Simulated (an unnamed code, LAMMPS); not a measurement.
## Glassy ZnIn2Ga2O7 (108 atoms): a reference run and its variants

Density of this cell: 6.00 g/cm³. The cell holds 108 atoms: 18 Ga, 18 In, 63 O and 9 Zn. Its edges and angles: a = 11.082 Å, b = 11.082 Å, c = 11.082 Å, α = 90.0°, β = 90.0°, γ = 90.0°. 108 atoms (18 Fe, 18 Sc, 63 O, 9 Zn) placed at random at 4.16 g/cm³, melted at 4500 K for 20 ps at fixed volume with the Morse and Coulomb pair potential with partial charges (Pedone, Malavasi, Menziani, Cormack and Segre, J. Phys. Chem. B 110, 11780 (2006)). Quenched from 4500 K to 300 K at 100 K/ps and fixed volume, held 5 ps. Then Fe was replaced by Ga, Sc was replaced by In (the potential has no terms for the new elements, so the cell is a start for a DFT relaxation).

Geometry: as in the input.

Reference run: Kohn-Sham DFT, PBE, PAW (set soft_2), plane waves (unnamed code), cutoff 420 eV, Γ point, gaussian smearing of 0.05 eV.

| Item | Value |
| --- | --- |
| r.m.s. force component | 0.7342 eV/Å |
| pressure | 1.05 GPa |
| gap (highest filled to lowest empty level) | 0.4711 eV |
| SCF cycles | 10 |
| time | 59 s on 4 threads of Arm Neoverse V1, shared host |

**Question.** The same geometry is run again with each of these changes. How far do the results move, and how long does each run take?
- functional HSE06
- functional r2SCAN (500 eV)
- functional LDA
- functional PBE0
- functional PBEsol
- repeat of the reference

Differences are against the plane-wave reference (Kohn-Sham DFT, PBE, PAW (set soft_2), plane waves), whose r.m.s. force component is 0.734 eV/Å. Energies are set beside the reference only for runs with its functional, potentials and electron count. Times are for 4 threads of Arm Neoverse V1, shared host. The reference's time includes grids, which some other runs skip.

| run | Δ force, r.m.s. (meV/Å) | share of r.m.s. force (%) | Δ energy (meV/atom) | Δ pressure (GPa) | Δ gap (eV) | cycles | time | host memory (GiB) |
| --- | --- | --- | --- | --- | --- | --- | --- | --- |
| reference | - | - | - | - | - | 10 | 59 s | 2.3 |
| functional HSE06 | 123 | 16.8 | - | -6.79 | 1.52 | 24 | 15 min | 6.3 |
| functional r2SCAN (500 eV) | 87.1 | 11.9 | - | -6.48 | 0.486 | 11 | 1.7 min | 4.2 |
| functional LDA | 131 | 17.9 | - | -10.8 | -0.106 | 12 | 47 s | 2.2 |
| functional PBE0 | 124 | 16.8 | - | -6.94 | 2.24 | 25 | 15 min | 6.4 |
| functional PBEsol | 63.3 | 8.62 | - | -5.76 | -0.0707 | 12 | 48 s | 2.3 |
| repeat of the reference | 0 | 0 | 0 | 0 | 0 | 10 | 44 s | 2.3 |

Among the changes of functional, dispersion, potentials or spin set against this reference, functional LDA moves the forces most, by 131 meV/Å r.m.s. (18 %). The gap changes by +1.52 eV with HSE06. 

[Hosts, paths, dates, database ids (printed as entryN), source tags and the programs' standing remarks are cut or masked in the printed files.]
